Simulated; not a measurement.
## V_Li (site 2) in Li3VO4 (Pmn2_1), charge +1

One charge state (+1) of a vacancy in Li3VO4 (Pmn2_1), run in a cell of 64 host atoms with 1 Li taken out.

Method: plane-wave PAW DFT, PBEsol; relaxation and single points of a defect supercell at fixed charge in a uniform background.

Most raw output is cut from this account.

**1. The structure**

The cell holds 63 atoms: 23 Li, 8 V and 32 O. Its edges and angles: a = 9.648 Å, b = 9.648 Å, c = 9.648 Å, α = 98.7°, β = 111.7°, γ = 118.7°. It derives from Li3VO4 (space group Pmn2_1). Nearest the centre at fractional (0.089, 0.255, 0.333): O62 at 1.97 Å, O32 at 1.98 Å, O40 at 1.98 Å, O54 at 1.99 Å, O53 at 2.95 Å, V29 at 3.02 Å, Li5 at 3.04 Å, Li10 at 3.04 Å. The cell carries charge +1.

Known beforehand: the electronic dielectric constant, (3.25, 3.13, 3.33), and the static one, (6.65, 6.29, 7.70), from a response run on this crystal (DFPT, PBEsol) at that run's own cell.

The cell's shortest repeat is 9.6 Å.

**2. Geometry, PBEsol**

Each atom starts 0.05 Å or so off its site in a random direction: a symmetric start keeps its symmetry, and would miss off-centre moves and Jahn–Teller distortions. Forces are taken at one point at (¼, ¼, ¼). The cell holds 1 electron fewer than the neutral one, with a uniform background that keeps it neutral on the whole.

File qp1.relax/input.yaml:

```yaml
crystal:
  lattice:
    - [-6.28601216, 5.41796067, 4.92165736]
    - [6.28601216, -5.41796067, 4.92165736]
    - [6.28601216, 5.41796067, -4.92165736]
  atoms:
    - { symbol: Li, position: [0.33914451, 0.12883353, 0.45779915] }
    - { symbol: Li, position: [0.33914451, 0.62883353, 0.95779915] }
    - { symbol: Li, position: [0.83914451, 0.12883353, 0.95779915] }
    - { symbol: Li, position: [0.83914451, 0.62883353, 0.45779915] }
    - { symbol: Li, position: [0.42103438, 0.38134536, 0.29220085] }
    - { symbol: Li, position: [0.42103438, 0.88134536, 0.79220085] }
    - { symbol: Li, position: [0.92103438, 0.38134536, 0.79220085] }
    - { symbol: Li, position: [0.92103438, 0.88134536, 0.29220085] }
    - { symbol: Li, position: [0.42103438, 0.12883353, 0.03968902] }
    - { symbol: Li, position: [0.42103438, 0.62883353, 0.53968902] }
    - { symbol: Li, position: [0.92103438, 0.12883353, 0.53968902] }
    - { symbol: Li, position: [0.92103438, 0.62883353, 0.03968902] }
    - { symbol: Li, position: [0.33914451, 0.38134536, 0.71031098] }
    - { symbol: Li, position: [0.33914451, 0.88134536, 0.21031098] }
    - { symbol: Li, position: [0.83914451, 0.38134536, 0.21031098] }
    - { symbol: Li, position: [0.83914451, 0.88134536, 0.71031098] }
    - { symbol: Li, position: [0.08861835, 0.75533765, 0.83328069] }
    - { symbol: Li, position: [0.58861835, 0.25533765, 0.83328069] }
    - { symbol: Li, position: [0.58861835, 0.75533765, 0.33328069] }
    - { symbol: Li, position: [0.17205696, 0.25533765, 0.91671931] }
    - { symbol: Li, position: [0.17205696, 0.75533765, 0.41671931] }
    - { symbol: Li, position: [0.67205696, 0.25533765, 0.41671931] }
    - { symbol: Li, position: [0.67205696, 0.75533765, 0.91671931] }
    - { symbol: V, position: [0.08546854, 0.00052658, 0.08494196] }
    - { symbol: V, position: [0.08546854, 0.50052658, 0.58494196] }
    - { symbol: V, position: [0.58546854, 0.00052658, 0.58494196] }
    - { symbol: V, position: [0.58546854, 0.50052658, 0.08494196] }
    - { symbol: V, position: [0.16558462, 0.00052658, 0.66505804] }
    - { symbol: V, position: [0.16558462, 0.50052658, 0.16505804] }
    - { symbol: V, position: [0.66558462, 0.00052658, 0.16505804] }
    - { symbol: V, position: [0.66558462, 0.50052658, 0.66505804] }
    - { symbol: O, position: [0.21519257, 0.1676592, 0.27234663] }
    - { symbol: O, position: [0.21519257, 0.6676592, 0.77234663] }
    - { symbol: O, position: [0.71519257, 0.1676592, 0.77234663] }
    - { symbol: O, position: [0.71519257, 0.6676592, 0.27234663] }
    - { symbol: O, position: [0.41314872, 0.32682811, 0.08632061] }
    - { symbol: O, position: [0.41314872, 0.82682811, 0.58632061] }
    - { symbol: O, position: [0.91314872, 0.32682811, 0.58632061] }
    - { symbol: O, position: [0.91314872, 0.82682811, 0.08632061] }
    - { symbol: O, position: [0.21519257, 0.44284594, 0.54753337] }
    - { symbol: O, position: [0.21519257, 0.94284594, 0.04753337] }
    - { symbol: O, position: [0.71519257, 0.44284594, 0.04753337] }
    - { symbol: O, position: [0.71519257, 0.94284594, 0.54753337] }
    - { symbol: O, position: [0.14531257, 0.44284594, 0.97765337] }
    - { symbol: O, position: [0.14531257, 0.94284594, 0.47765337] }
    - { symbol: O, position: [0.64531257, 0.44284594, 0.47765337] }
    - { symbol: O, position: [0.64531257, 0.94284594, 0.97765337] }
    - { symbol: O, position: [0.14531257, 0.1676592, 0.70246663] }
    - { symbol: O, position: [0.14531257, 0.6676592, 0.20246663] }
    - { symbol: O, position: [0.64531257, 0.1676592, 0.20246663] }
    - { symbol: O, position: [0.64531257, 0.6676592, 0.70246663] }
    - { symbol: O, position: [0.37002561, 0.05452162, 0.81550399] }
    - { symbol: O, position: [0.37002561, 0.55452162, 0.31550399] }
    - { symbol: O, position: [0.87002561, 0.05452162, 0.31550399] }
    - { symbol: O, position: [0.87002561, 0.55452162, 0.81550399] }
    - { symbol: O, position: [0.48901763, 0.05452162, 0.43449601] }
    - { symbol: O, position: [0.48901763, 0.55452162, 0.93449601] }
    - { symbol: O, position: [0.98901763, 0.05452162, 0.93449601] }
    - { symbol: O, position: [0.98901763, 0.55452162, 0.43449601] }
    - { symbol: O, position: [0.49050749, 0.32682811, 0.66367939] }
    - { symbol: O, position: [0.49050749, 0.82682811, 0.16367939] }
    - { symbol: O, position: [0.99050749, 0.32682811, 0.16367939] }
    - { symbol: O, position: [0.99050749, 0.82682811, 0.66367939] }
  host:
    repeats: [1, 1, 1]
    atoms:
      - { symbol: Li, position: [0.33914451, 0.12883353, 0.45779915] }
      - { symbol: Li, position: [0.33914451, 0.62883353, 0.95779915] }
      # ... 62 more atoms of the perfect host
total_charge: 1
basis:
  ecutwfc: 420
  xc_grid: 2
hamiltonian:
  xc: pbesol
kpoints:
  mp_grid: { grid: [1, 1, 1], shift: [0.25, 0.25, 0.25] }
scf:
  occupations: { method: fixed }
  max_iter: 100
output:
  forces: true
  charged_corrections:
    epsilon: [3.25, 3.13, 3.33]
    static_epsilon: [6.65, 6.29, 7.7]
    defect_position: [0.088618, 0.255338, 0.333281]
relax:
  f_tol: 0.02
  max_steps: 80
  random_displacement: { amplitude: 0.05, seed: 4861 }
checkpoint:
  write: "../qp1.relax.run"
  compress: false
  write_wavefunctions: true
  write_every: 100000
```

Run with:

```bash
$ dft run input.yaml --threads 4 --pin off --max-ram 7536MiB --backend cpu --events-out ev --progress --plain --runs-dir out
```

Elapsed: 39 s, on 4 threads of Arm Neoverse V1, shared host; peak memory 1.1 GiB.

Residual by cycle:

cycle, log10 residual and a bar from the least value:
```
        1        1.1 ##############################
       10        0.4 #####################
       19       -0.2 ##############
       28       -0.7 ########
       37       -0.5 ###########
       46       -0.7 ########
       55       -1.2 ##
       64       -0.8 #######
       73       -1.0 ####
       82       -1.4 
       91       -1.0 #####
      100        0.0 ################
```

The run stopped without converging, so none of its numbers is a property of the system.

After 100 cycles the residual stands at 0.92, against 0.044 at cycle 51 and a least value of 0.036. The cap of 100 cycles in the input ended the loop.

The program's message: “Error: did not converge after 100 iterations: dr2 = 9.19e-1 (threshold 1.00e-5), under the density mixer `msr1`, which `scf.mixing.algorithm: auto` chose by the deck's other keys (type `scf.mixing.alg …”

**3. Relaxation**

Random displacements of about 0.05 Å break the site symmetry at the start, so that the relaxation can reach a distorted minimum if there is one. Forces are taken at one point at (¼, ¼, ¼). The cell holds 1 electron fewer than the neutral one, with a uniform background that keeps it neutral on the whole.

Run again with a Fermi–Dirac width of 0.01 eV in place of fixed occupations.

qp1.relax_smeared/input.yaml, as its differences from qp1.relax/input.yaml of step 2:

```diff
@@ -84,3 +84,3 @@
 scf:
-  occupations: { method: fixed }
+  occupations: { method: fermi_dirac, width: 0.01 }
   max_iter: 100
@@ -97,3 +97,3 @@
 checkpoint:
-  write: "../qp1.relax.run"
+  write: "../qp1.relax_smeared.run"
   compress: false
```

It took 2.6 min on 4 threads; peak memory 1.3 GiB.

Relaxation path:

```
step  energy less that of the first step (eV)  largest force component (eV/Å)
   1                                   0.0000                          2.6765
   2                                  -0.9780                          1.5011
   3                                  -1.4138                          0.1198
   4                                  -1.4172                          0.1077
   5                                  -1.4282                          0.0402
   6                                  -1.4308                          0.0788
   7                                  -1.4333                          0.0489
   8                                  -1.4344                          0.0334
   9                                  -1.4347                          0.0155
  10                                  -1.4347                          0.0155
```

The atoms that moved most (Å, from the sites as typed, ahead of the random displacement, the mean shift of all atoms taken out):

```
atom      dx      dy      dz  length
 O54   0.000   0.023  -0.355   0.355
 O32  -0.134   0.093   0.083   0.183
 O40   0.130   0.090   0.079   0.177
 O61   0.001  -0.142  -0.078   0.162
 O62   0.000  -0.103   0.052   0.115
Li19   0.000  -0.009   0.111   0.111
 V30   0.000  -0.030  -0.076   0.082
Li14   0.048  -0.041  -0.032   0.071
```

The largest force component ends at 0.0155 eV/Å, within the tolerance of 0.02 eV/Å. The energy fell by 1.43 eV, counted from the randomly displaced start.

The atoms nearest to the centre after the run:

```
atom  distance (Å)
 O62         2.079
 O40         2.154
 O32         2.160
 O54         2.338
 O53         2.988
Li10         3.047
 Li5         3.049
Li11         3.053
 Li8         3.054
 V29         3.059
 Li3         3.106
Li15         3.106
```

**4. Single point**

The relaxed structure is kept and the sampling changed to a 2×2×2 shifted mesh. This run also reports how far each state near the gap is spread.

The sampling is now a 2×2×2 shifted mesh.

File qp1.point/input.yaml:

```yaml
crystal:
  checkpoint: "../qp1.relax_smeared.run"
  host: checkpoint
total_charge: 1
basis:
  ecutwfc: 420
  xc_grid: 2
hamiltonian:
  xc: pbesol
kpoints:
  mp_grid: { grid: [2, 2, 2], shift: [0.5, 0.5, 0.5] }
scf:
  occupations: { method: fermi_dirac, width: 0.01 }
  max_iter: 100
output:
  forces: true
  eigenvalues: true
  charged_corrections:
    epsilon: [3.25, 3.13, 3.33]
    static_epsilon: [6.65, 6.29, 7.7]
    defect_position: [0.088618, 0.255338, 0.333281]
  eigenstates: { localisation: true }
  populations: true
  band_densities: [{ bands: [v1, v1] }, { bands: [c1, c1] }]
  write_density: true
  write_potential: true
  volumetric_format: npy
checkpoint:
  read: "../qp1.relax_smeared.run"
  write: "../qp1.point.run"
  compress: false
  write_wavefunctions: false
  write_every: 100000
```

It took 86 s on 4 threads; peak memory 3.2 GiB.

Under PBEsol at a 2×2×2 shifted mesh the largest force component on this structure is 0.10 eV/Å, so it isn't at rest in these settings.

From eigenstates.tsv, first k-point; energies on the run's zero. The participation number counts the atoms that a state is spread over, of 63; bands count from 0.

```
spin  band  energy (eV)  occupation  participation  largest share on  share
both   177        2.749        2.00           25.9               O54   0.07
both   178        2.761        2.00           27.1               O44   0.07
both   179        2.766        2.00           23.1               O44   0.08
both   180        2.802        1.99           18.6               O62   0.14
both   181        2.818        1.93           19.9               O54   0.13
both   182        2.856        0.76           18.2               O32   0.13
both   183        6.990        0.00            4.7               V30   0.44
both   184        7.016        0.00            8.5               V30   0.25
both   185        7.047        0.00           12.7               V31   0.15
both   186        7.066        0.00           13.7               V28   0.16
both   187        7.077        0.00            9.5               V31   0.27
```

Valence electrons by atom (Löwdin), nearest atoms first, with the excess over far atoms of the same element, which can also hold differences between inequivalent host sites (the log counts sites from 0):

```
atom  distance from the centre (Å)  electrons  excess
 O62                          2.08      6.665  -0.118
 O40                          2.15      6.668  -0.115
 O32                          2.16      6.668  -0.115
 O54                          2.34      6.684  -0.098
 O53                          2.99      6.763  -0.019
Li10                          3.05      2.255  -0.003
 Li5                          3.05      2.255  -0.003
Li11                          3.05      2.253  -0.004
```

Valence density in the bc plane at fractional x = 0.089, through the centre, with atoms of Li and V and O within 0.45 Å of it. It is the smooth field of the valence electrons, not physical close to the nuclei.

Values in units of 1e0 e/Å³, 13 rows by 16 columns, each cell a mean:
```
0.3 0.7 0.6 0.2 0.1 0.6 2.8 1.8 0.2 0.0 0.0 0.0 0.1 0.3 0.3 0.2
0.1 0.1 0.1 0.2 0.1 0.3 0.8 0.4 0.1 0.0 0.0 0.8 2.5 0.2 0.1 0.1
0.1 0.1 0.2 0.1 0.0 0.0 0.1 0.1 0.1 0.1 0.2 1.3 2.7 0.2 0.2 0.1
0.3 0.8 1.9 0.6 0.1 0.0 0.1 0.1 0.3 0.5 0.3 0.1 0.1 0.6 1.0 0.6
1.1 1.3 2.1 0.5 0.1 0.1 0.2 2.3 4.8 1.2 0.2 0.1 0.1 0.4 1.2 3.0
0.3 0.2 0.2 0.1 0.0 0.1 0.5 6.1 9.4 1.5 0.3 0.1 0.0 0.1 0.6 1.1
0.2 0.0 0.0 0.0 0.0 0.1 0.3 0.7 0.9 0.9 0.7 0.2 0.1 0.4 2.0 1.4
0.1 0.0 0.0 0.0 0.0 0.1 0.1 0.1 0.2 0.4 0.3 0.2 0.1 0.5 1.9 1.0
0.0 0.0 0.0 0.0 0.0 0.0 0.0 0.0 0.0 0.1 0.1 0.1 0.1 0.1 0.2 0.1
0.1 0.2 0.1 0.0 0.0 0.2 0.4 0.3 0.1 0.3 0.7 0.3 0.1 0.0 0.0 0.1
1.0 0.4 0.1 0.0 0.1 0.5 1.2 1.7 0.8 1.4 3.0 0.9 0.1 0.1 0.1 0.4
9.7 1.4 0.1 0.0 0.1 0.2 0.9 2.7 1.0 0.6 0.8 0.3 0.1 0.1 0.4 5.7
4.3 0.9 0.5 0.1 0.1 0.2 0.8 0.8 0.2 0.1 0.1 0.0 0.1 0.3 0.6 3.5
```
Columns run along b (9.6 Å), rows up along c (9.6 Å). Atoms in or near the plane, at fractional coordinates: Li at (0.76, 0.83), V at (0.00, 0.08), V at (0.50, 0.59), O at (0.44, 0.98), O at (0.94, 0.48), O at (0.17, 0.70), O at (0.67, 0.20).

Electrostatic potential energy in the bc plane at fractional x = 0.089, through the centre, with atoms of Li and V and O within 0.45 Å of it. With pseudopotentials it is smooth inside the atoms' cores, unlike the true potential.

Ten even steps from '0' (-28 eV) to '9' (11 eV), each cell a mean:
```
787688899820289999999998877
998887788710489999988889999
999885678977899999864478999
999886789999999999730158999
999988899999999999731378999
899888999999999998876788888
687437999999888888999986666
364006999998643578999986421
166348999986100158999987300
378899999983011048999987300
789999999983000168999998655
899999999986312578999998557
999999999998777768888995016
999999999999999988877895127
999999999999999998756898789
999999999999999998767899999
999999999999999999888999999
999999999998888998899999999
888999999977667862489999998
347899999863124710279999875
003799999851003742589999730
202799999851014888999998610
003799999875457899999998510
136789999975689999999998741
```
Columns run along b (9.6 Å; values clipped at the 3rd and 97th percentile), rows up along c (9.6 Å). Atoms in or near the plane, at fractional coordinates: Li at (0.76, 0.83), V at (0.00, 0.08), V at (0.50, 0.59), O at (0.44, 0.98), O at (0.94, 0.48), O at (0.17, 0.70), O at (0.67, 0.20).

From the caveats of place-levels on the PBEsol run of this state at a 2×2×2 shifted mesh, each cut to its opening words:

- charge +1: it parts from the run at its places by a charge that spreads by about 3 Å along one vector (1.3 Å or more is wide), by its potential at epsilon [3.25, 3.13, [...]
- charge +1: its displacements don't fall off away from the defect: farther atoms stand 0.037 Å off the host's places

**5. Outcome**

```yaml
charge: +1
total_moment: none, the run has no spin polarisation
energy_over_the_lowest_state_of_this_charge_uncorrected: 0.11 eV
energy_gained_in_the_first_finished_relaxation_of_this_state_as_set_up: 1.43 eV, from the randomly displaced start
largest_displacement_from_the_ideal_sites: 0.36 Å
atoms_nearest_to_the_centre: O 2.08, O 2.15, O 2.16, O 2.34, O 2.99, Li 3.05, Li 3.05, Li 3.05, Li 3.05, V 3.06, Li 3.11, Li 3.11 Å
states_at_the_filling_edge: filled in part
```

In words: At charge +1 the cell relaxes by 1.43 eV from its start (a figure that depends in part on that start) in its first finished relaxation; after the last one (PBEsol) atoms stand up to 0.36 Å from the ideal sites. place-levels (PBEsol) holds charge +1 at 2 μB (lowest) and 0 μB (0.08 eV over the lowest), and puts (+1/0) at 0.00 eV (with band filling) above the valence top, with a gap of 4.05 eV. Another run of this charge, with another spin or start, lies 0.11 eV lower under PBEsol at a 2×2×2 shifted mesh, a margin that sampling or further relaxation can turn. The energy fell by 1.435 eV from the randomly displaced start; against the sites as typed, O54 ends farthest off, by 0.36 Å, once the mean shift is taken out. Under PBEsol at a 2×2×2 shifted mesh, some levels at the filling edge are filled in part, under a smearing of 0.01 eV. Fixed occupations did not converge here, and a width of 0.01 eV did. What this leaves open: PBEsol makes the gap too small and tends to spread out bound carriers; force components of up to 0.10 eV/Å remain in a run at the final settings.

[Logs are printed without paths, hosts, clocks, repeated set-up lines and the standing remarks that a program may print on its own settings, such as how far it seeks lower states.]

[Hosts, paths, dates, database ids (printed as entryN), source tags and the programs' standing remarks are cut or masked in the printed files.]

[A defect's name tells the site on which it was built; relaxed atoms can leave that site.]

[For some hosts the program warned that the k-mesh of the response run may be too coarse for force constants and the static dielectric constant; such warnings are not shown here.]
